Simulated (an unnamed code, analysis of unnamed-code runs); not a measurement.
# MgAl2C2(001): segregation of N_C, part 2 of 3

Question: does neutral N_C prefer the (001) surface of MgAl2C2 or the inside, and by how much? The same defect is put at one site in each of several layers from the top towards the middle of one slab. Model: a cell of 90 host atoms with 1 C taken out and 1 N put in.

unnamed code; plane-wave PAW DFT, PBE; a slab with vacuum, neutral defects.

So far. Step 2 (The clean slab): On a dense mesh the slab's energy differs by 2 meV an atom, so the sampling is kept; the layers are compared at one sampling, where most of this error should cancel, which was not tested. Step 3 (Does the supercell reconstruct?): Atoms end at most 0.00 Å from the small cell's positions, so the small cell's structure is at least a local minimum.

### 4. The defect, layer by layer

Level of this step: plane-wave PAW DFT, PBE, periodic cell with vacuum; relaxation of a neutral defect in a slab (unnamed code).

Each layer's defect is relaxed from random displacements. Layer 1 is shown in full.

layer1_M1.relax/input.yaml

```yaml
crystal:
  lattice:
    - [10.171938, 0.0, 0.0]
    - [-5.085969, 8.809158, 0.0]
    - [0.0, 0.0, 23.0]
  atoms:
    - { symbol: Mg, position: [0.00012263, 0.00118753, 0.37336427] }
    - { symbol: Mg, position: [0.00024279, 0.00118775, 0.62698981] }
    - { symbol: Al, position: [0.11128156, 0.22341573, 0.46206161] }
    - { symbol: Al, position: [0.22231655, 0.11227826, 0.28565141] }
    - { symbol: Al, position: [0.11138135, 0.22339473, 0.7147293] }
    - { symbol: Al, position: [0.22239812, 0.1122896, 0.53829521] }
    - { symbol: C, position: [0.22238748, 0.11230385, 0.44200992] }
    - { symbol: C, position: [0.11118025, 0.22337557, 0.30358961] }
    - { symbol: C, position: [0.22247704, 0.11227623, 0.6967944] }
    - { symbol: C, position: [0.11130889, 0.2234109, 0.5583668] }
    - { symbol: Mg, position: [9.47e-05, 0.3345059, 0.37337623] }
    - { symbol: Mg, position: [0.00025007, 0.33450169, 0.62700661] }
    - { symbol: Al, position: [0.11126929, 0.55673017, 0.46207761] }
    - { symbol: Al, position: [0.22228577, 0.44559886, 0.28564373] }
    - { symbol: Al, position: [0.11136183, 0.55674548, 0.71472001] }
    - { symbol: Al, position: [0.22241285, 0.4456287, 0.53830167] }
    - { symbol: C, position: [0.2223954, 0.44563419, 0.44200935] }
    - { symbol: C, position: [0.11120177, 0.5567295, 0.3035731] }
    - { symbol: C, position: [0.22246665, 0.44562137, 0.69679361] }
    - { symbol: C, position: [0.11128894, 0.55673539, 0.55836012] }
    - { symbol: Mg, position: [0.00014611, 0.66785382, 0.37337604] }
    - { symbol: Mg, position: [0.00017921, 0.66782268, 0.62699228] }
    - { symbol: Al, position: [0.11127294, 0.89007438, 0.46206166] }
    - { symbol: Al, position: [0.22230382, 0.77894782, 0.28564462] }
    - { symbol: Al, position: [0.11135129, 0.89005491, 0.7147229] }
    - { symbol: Al, position: [0.22238512, 0.77896436, 0.53831206] }
    - { symbol: C, position: [0.22236552, 0.77894576, 0.4420047] }
    - { symbol: C, position: [0.11119568, 0.89005952, 0.30358612] }
    - { symbol: C, position: [0.22247025, 0.77896232, 0.69678823] }
    - { symbol: C, position: [0.11128108, 0.89007288, 0.55837353] }
    - { symbol: Mg, position: [0.33347516, 0.001172, 0.37336745] }
    - { symbol: Mg, position: [0.33353828, 0.00119724, 0.62700355] }
    - { symbol: Al, position: [0.44461008, 0.22340871, 0.46206156] }
    - { symbol: Al, position: [0.55565074, 0.11228127, 0.28563862] }
    - { symbol: Al, position: [0.44469231, 0.22341166, 0.71472739] }
    - { symbol: Al, position: [0.5557101, 0.11227548, 0.53830486] }
    - { symbol: C, position: [0.55569929, 0.11227317, 0.44200589] }
    - { symbol: C, position: [0.44453409, 0.22338081, 0.30356966] }
    - { symbol: C, position: [0.55582002, 0.1123104, 0.69679246] }
    - { symbol: C, position: [0.44461986, 0.22340605, 0.55836814] }
    - { symbol: Mg, position: [0.33345112, 0.33452386, 0.373366] }
    - { symbol: Mg, position: [0.33355442, 0.33451636, 0.62697523] }
    - { symbol: Al, position: [0.44461532, 0.55674017, 0.46206432] }
    - { symbol: Al, position: [0.55564259, 0.44559239, 0.28563604] }
    - { symbol: Al, position: [0.44469622, 0.5567349, 0.71472248] }
    - { symbol: Al, position: [0.55575441, 0.44562882, 0.53830194] }
    - { symbol: C, position: [0.55573183, 0.44563722, 0.44200637] }
    - { symbol: C, position: [0.44451625, 0.55669651, 0.30356967] }
    - { symbol: "N", position: [0.55580872, 0.44562767, 0.69679007] }
    - { symbol: C, position: [0.44463458, 0.5567385, 0.55836861] }
    - { symbol: Mg, position: [0.33342733, 0.66782409, 0.37336833] }
    - { symbol: Mg, position: [0.33358009, 0.66785685, 0.62699903] }
    - { symbol: Al, position: [0.44458222, 0.89004704, 0.46207022] }
    - { symbol: Al, position: [0.55564169, 0.77892314, 0.28564756] }
    - { symbol: Al, position: [0.44469601, 0.89008122, 0.71472304] }
    - { symbol: Al, position: [0.5557318, 0.77895538, 0.53830153] }
    - { symbol: C, position: [0.55571105, 0.77895401, 0.44199639] }
    - { symbol: C, position: [0.44453579, 0.8900524, 0.3035659] }
    - { symbol: C, position: [0.5558035, 0.77896268, 0.69678873] }
    - { symbol: C, position: [0.44460987, 0.89005633, 0.55836094] }
    - { symbol: Mg, position: [0.66674144, 0.00113198, 0.37338201] }
    - { symbol: Mg, position: [0.66690345, 0.00118304, 0.62698307] }
    - { symbol: Al, position: [0.77792445, 0.22337558, 0.46207228] }
    - { symbol: Al, position: [0.88895359, 0.11225933, 0.28565581] }
    - { symbol: Al, position: [0.77804733, 0.22340414, 0.71472441] }
    - { symbol: Al, position: [0.88907592, 0.11228074, 0.53829821] }
    - { symbol: C, position: [0.88905216, 0.11227596, 0.44201405] }
    - { symbol: C, position: [0.77786809, 0.22339474, 0.30357945] }
    - { symbol: C, position: [0.88916468, 0.11230073, 0.69679231] }
    - { symbol: C, position: [0.77793418, 0.22336665, 0.55836323] }
    - { symbol: Mg, position: [0.66680272, 0.33449124, 0.37336822] }
    - { symbol: Mg, position: [0.66687858, 0.33448739, 0.62701237] }
    - { symbol: Al, position: [0.77796432, 0.55672023, 0.46207016] }
    - { symbol: Al, position: [0.88898767, 0.44562101, 0.28564267] }
    - { symbol: Al, position: [0.77802213, 0.55673126, 0.71472193] }
    - { symbol: Al, position: [0.8890561, 0.44559089, 0.53831284] }
    - { symbol: C, position: [0.88905319, 0.44559412, 0.44200443] }
    - { symbol: C, position: [0.77786966, 0.5567184, 0.30357045] }
    - { symbol: C, position: [0.8891391, 0.445627, 0.69678236] }
    - { symbol: C, position: [0.77797429, 0.55672858, 0.55836342] }
    - { symbol: Mg, position: [0.66679174, 0.66780785, 0.37337754] }
    - { symbol: Mg, position: [0.66688777, 0.66786132, 0.62699817] }
    - { symbol: Al, position: [0.77793395, 0.8900521, 0.46206208] }
    - { symbol: Al, position: [0.88897343, 0.77894159, 0.28564783] }
    - { symbol: Al, position: [0.77803563, 0.89007597, 0.71471523] }
    - { symbol: Al, position: [0.88906677, 0.77895495, 0.53830005] }
    - { symbol: C, position: [0.88905013, 0.77894461, 0.44200839] }
    - { symbol: C, position: [0.77785645, 0.89004122, 0.30358226] }
    - { symbol: C, position: [0.88913241, 0.77894994, 0.69677974] }
    - { symbol: C, position: [0.77794564, 0.89005938, 0.55836576] }
basis:
  ecutwfc: 420
  xc_grid: 2
hamiltonian:
  xc: pbe
kpoints:
  mp_grid: { grid: [2, 2, 1] }
magnetization:
  spin_polarized: true
  initial_magnetization: 1
  spin_locking: { lock_magnetization: hard }
scf:
  occupations: { method: fermi_dirac, width: 0.01 }
  max_iter: 80
output:
  forces: true
relax:
  f_tol: 0.03
  max_steps: 90
  random_displacement: { amplitude: 0.05, seed: 8814 }
```

Launch:

```
dft run input.yaml --threads 4 --pin off --max-ram 18841MiB --backend cpu --events-out ev --progress --plain --runs-dir out
```

Numbers of over 12 decimals in the logs are rounded to 6 here.

What it wrote:

```text
[...]
Crystal: 90 atoms, lattice volume = 2060.943 Å³
Basis set: ecut = 420 eV, 40121 PW (Γ), exchange–correlation on 144×144×320 points (8 copies of the dense FFT grid, shifted against one another)
Bands: 307, of which v1, the nominal top of the filled ones, is band 217 counted from 1 (216 counted from 0)
Symmetry: 1 space group operations
k-points: 4
[...]
Starting moments: Σ|m| = 1 μB on 90 of 90 sites
[...]
SCF iter   1: F=—  HF=-63231.469927 eV  |F-HF|=—  |Δ(HF+E_count)|=         —  Δρ=4.77e-2 (↑4.75e-2 ↓4.77e-2)  dr2=3.42e2  dr2_m=7.85e-3  M=1.000 μB ∫|m|=1.001 μB  β_m=0.30  ethr=3.10e-3  ⟨swp⟩=7.2  Hψ=11718  notcnv=0  defer=338
[...]
spin=Collinear: Resta preconditioning applied to the charge; magnetization (m = ρ↑ − ρ↓) channel mixes plain (no charge-response kernel on spin).
SCF iter   2: F=—  HF=-63154.603377 eV  |F-HF|=—  |Δ(HF+E_count)|=    7.69e1  Δρ=2.00e-2 (↑1.98e-2 ↓2.00e-2)  dr2=6.45e1  dr2_m=4.98e-3  M=1.000 μB ∫|m|=1.005 μB  β_m=0.40  ethr=3.10e-3  ⟨swp⟩=3.0  Hψ=4108  notcnv=0  defer=672
[...]
SCF iter  14: F=-63136.868880 eV  HF=-63136.868881 eV  |F-HF|=1.14e-6  |Δ(HF+E_count)|=   1.81e-7  Δρ=3.72e-6 (↑3.72e-6 ↓3.40e-6)  dr2=1.74e-6  dr2_m=3.02e-8  M=1.000 μB ∫|m|=1.061 μB  ethr=2.08e-9  ⟨swp⟩=3.5  Hψ=4952  notcnv=0
SCF 1 converged in 14 iterations: F = -63136.868880 eV  dr2 = 1.74e-6
[...]
relax step   1: F+E_penalty+E_count = -63136.86887951 eV  Δ(F+E_penalty+E_count) = +0.000e0 eV  max|allowed force component| = 1.198e0 eV/Å  Δτ_max = 0.0000 Å  (14 SCF iters, dr2 threshold 2.25e-5 eV, accepted)
[...]
relax step   2: F+E_penalty+E_count = -63137.98678843 eV  Δ(F+E_penalty+E_count) = -1.118e0 eV  max|allowed force component| = 7.158e-1 eV/Å  Δτ_max = 0.1623 Å  (7 SCF iters, dr2 threshold 8.97e-5 eV, accepted)
[...]
relax step   4: F+E_penalty+E_count = -63138.38956083 eV  Δ(F+E_penalty+E_count) = -6.042e-2 eV  max|allowed force component| = 4.760e-1 eV/Å  Δτ_max = 0.2000 Å  (7 SCF iters, dr2 threshold 1.00e-4 eV, accepted)
[...]
relax step   6: F+E_penalty+E_count = -63138.41539466 eV  Δ(F+E_penalty+E_count) = -1.909e-3 eV  max|allowed force component| = 2.219e-2 eV/Å  Δτ_max = 0.0178 Å  (8 SCF iters, accepted)
SCF converged after 8 iterations
Stability checked in part: among states of this total moment the steps that led to this state did not find it unstable. No probe was made; neither looks for a lower state of another moment (fixed_total_moment; see scf.lower_state_search)
Magnetization: 1.0000 μB (217.0000 up, 216.0000 down)
Absolute magnetization: 1.0547 μB (∫|ρ↑−ρ↓|, with the PAW one-centre terms)
[...]
Per-site moments (μB) at R_I (Å): [(0.000220405, 1.037595), (0.00682353, 1.029784), (0.000118738, 0.828979), [... 87 left out ...]
Free energy (F): -63138.415395 eV
[...]
Internal energy: -63138.415395 eV  (E = F + TS)
E sigma→0 (E₀):  -63138.415395 eV
Fermi energy:    3.760371 (↑ 3.890688, ↓ 3.029215) eV
[...]
--- Forces (eV/Å), atoms counted from 1 ---
  atom   1  Mg     0.00191226     0.00431120    -0.00027676
  atom   2  Mg    -0.00021231     0.00229427     0.00206141
  [... 32 atoms left out ...]
  atom  35  Al    -0.00025475    -0.01385594    -0.00987590
  [... 3 atoms left out ...]
  atom  39  C     -0.00769339    -0.00175049     0.00627682
  [... 2 atoms left out ...]
  atom  42  Mg    -0.00568462    -0.00579718     0.00396834
  [... 2 atoms left out ...]
  atom  45  Al    -0.02100478     0.01049349    -0.01537555
  [... 3 atoms left out ...]
  atom  49  N     -0.00102244    -0.00522209    -0.01484541
  [... 22 atoms left out ...]
  atom  72  Mg    -0.00211451     0.00294470     0.01743029
  [... 2 atoms left out ...]
  atom  75  Al     0.02218685     0.01290775    -0.01243014
  [... 3 atoms left out ...]
  atom  79  C     -0.00115079     0.00050248    -0.00663266
  [... 2 atoms left out ...]
  atom  82  Mg     0.00655323    -0.00583354     0.01842044
  [... 6 atoms left out ...]
  atom  89  C     -0.00288028    -0.00262854    -0.00877652
  [... 1 atom left out ...]
  max |Σ_I F_I| component: 6.31e-5 eV/Å
--- Relaxed structure (6 steps of the walk, 6 accepted, 0 SCFs on fresh bases) ---
  F+E_penalty+E_count = -63138.41539466 eV   max|allowed force component| = 2.219e-2 eV/Å
  atoms:
    - { symbol: Mg, position: [-0.000235, 0.000924, 0.373231] }
    - { symbol: Mg, position: [-0.001518, 5.144094816815812e-5, 0.626160] }
    [... 32 atoms left out ...]
    - { symbol: Al, position: [0.445933, 0.226992, 0.714617] }
    [... 3 atoms left out ...]
    - { symbol: C, position: [0.556662, 0.115486, 0.697096] }
    [... 2 atoms left out ...]
    - { symbol: Mg, position: [0.327364, 0.331791, 0.624972] }
    [... 2 atoms left out ...]
    - { symbol: Al, position: [0.446119, 0.554957, 0.714736] }
    [... 3 atoms left out ...]
    - { symbol: N, position: [0.550501, 0.443236, 0.695838] }
    [... 22 atoms left out ...]
    - { symbol: Mg, position: [0.674717, 0.338399, 0.626850] }
    [... 2 atoms left out ...]
    - { symbol: Al, position: [0.773299, 0.554748, 0.725952] }
    [... 3 atoms left out ...]
    - { symbol: C, position: [0.886374, 0.445815, 0.694982] }
    [... 2 atoms left out ...]
    - { symbol: Mg, position: [0.674496, 0.672552, 0.626817] }
    [... 6 atoms left out ...]
    - { symbol: C, position: [0.886376, 0.776725, 0.694988] }
    [... 1 atom left out ...]
```

Run time: 12 min. Hardware: 4 threads of Arm Neoverse V1, shared host; peak memory 12 GiB; 47 min of CPU time.

The steps of the relaxation:

| step | energy less that of the first step (eV) | largest force component (eV/Å) |
| --- | --- | --- |
| 1 | 0.0000 | 1.1983 |
| 2 | -1.1179 | 0.7158 |
| 3 | -1.4603 | 0.9038 |
| 4 | -1.5207 | 0.4760 |
| 5 | -1.5446 | 0.0743 |
| 6 | -1.5465 | 0.0222 |

The atoms that moved most (Å, from the sites as typed, ahead of the random displacement, the mean shift of all atoms taken out):

| atom | dx | dy | dz | length |
| --- | --- | --- | --- | --- |
| Al75 | -0.035 | -0.019 | 0.257 | 0.260 |
| Mg22 | -0.089 | -0.051 | 0.066 | 0.122 |
| Mg72 | 0.063 | 0.033 | -0.005 | 0.072 |
| Mg42 | -0.046 | -0.025 | -0.047 | 0.070 |
| Mg82 | 0.057 | 0.040 | -0.005 | 0.070 |
| N49 | -0.038 | -0.022 | -0.023 | 0.050 |
| C79 | -0.026 | 0.000 | -0.042 | 0.049 |
| C89 | -0.013 | -0.021 | -0.042 | 0.049 |

Neighbours of N49 at the end:

| atom | distance (Å) |
| --- | --- |
| Al45 | 1.953 |
| Al35 | 1.954 |
| Al75 | 2.081 |
| Mg42 | 2.554 |
| Mg72 | 2.569 |
| Mg82 | 2.571 |
| C19 | 3.331 |
| C9 | 3.332 |
| C39 | 3.366 |
| C59 | 3.366 |

All relaxations:

| layer | depth (Å) | moment (μB) | outcome | structures computed | largest displacement from the input (Å) | time |
| --- | --- | --- | --- | --- | --- | --- |
| 1 | 0.41 | 1 | converged | 6 | 0.26 | 12 min |
| 2 | 3.60 | 1 | converged | 7 | 0.23 | 16 min |

The relaxation ends 17 meV an atom lower than the displaced start, with a largest force component of 0.022 eV/Å.

[end of part 2 of 3]

[Logs are printed without paths, hosts, clocks, repeated set-up lines and the standing remarks that a program may print on its own settings, such as how far it seeks lower states.]

[Hosts, paths, dates, database ids (printed as entryN), source tags and the programs' standing remarks are cut or masked in the printed files.]

[Maps of the electrostatic potential energy from the unnamed code leave out the sawtooth potential of an applied field or a dipole correction, so their vacuum need not be flat.]
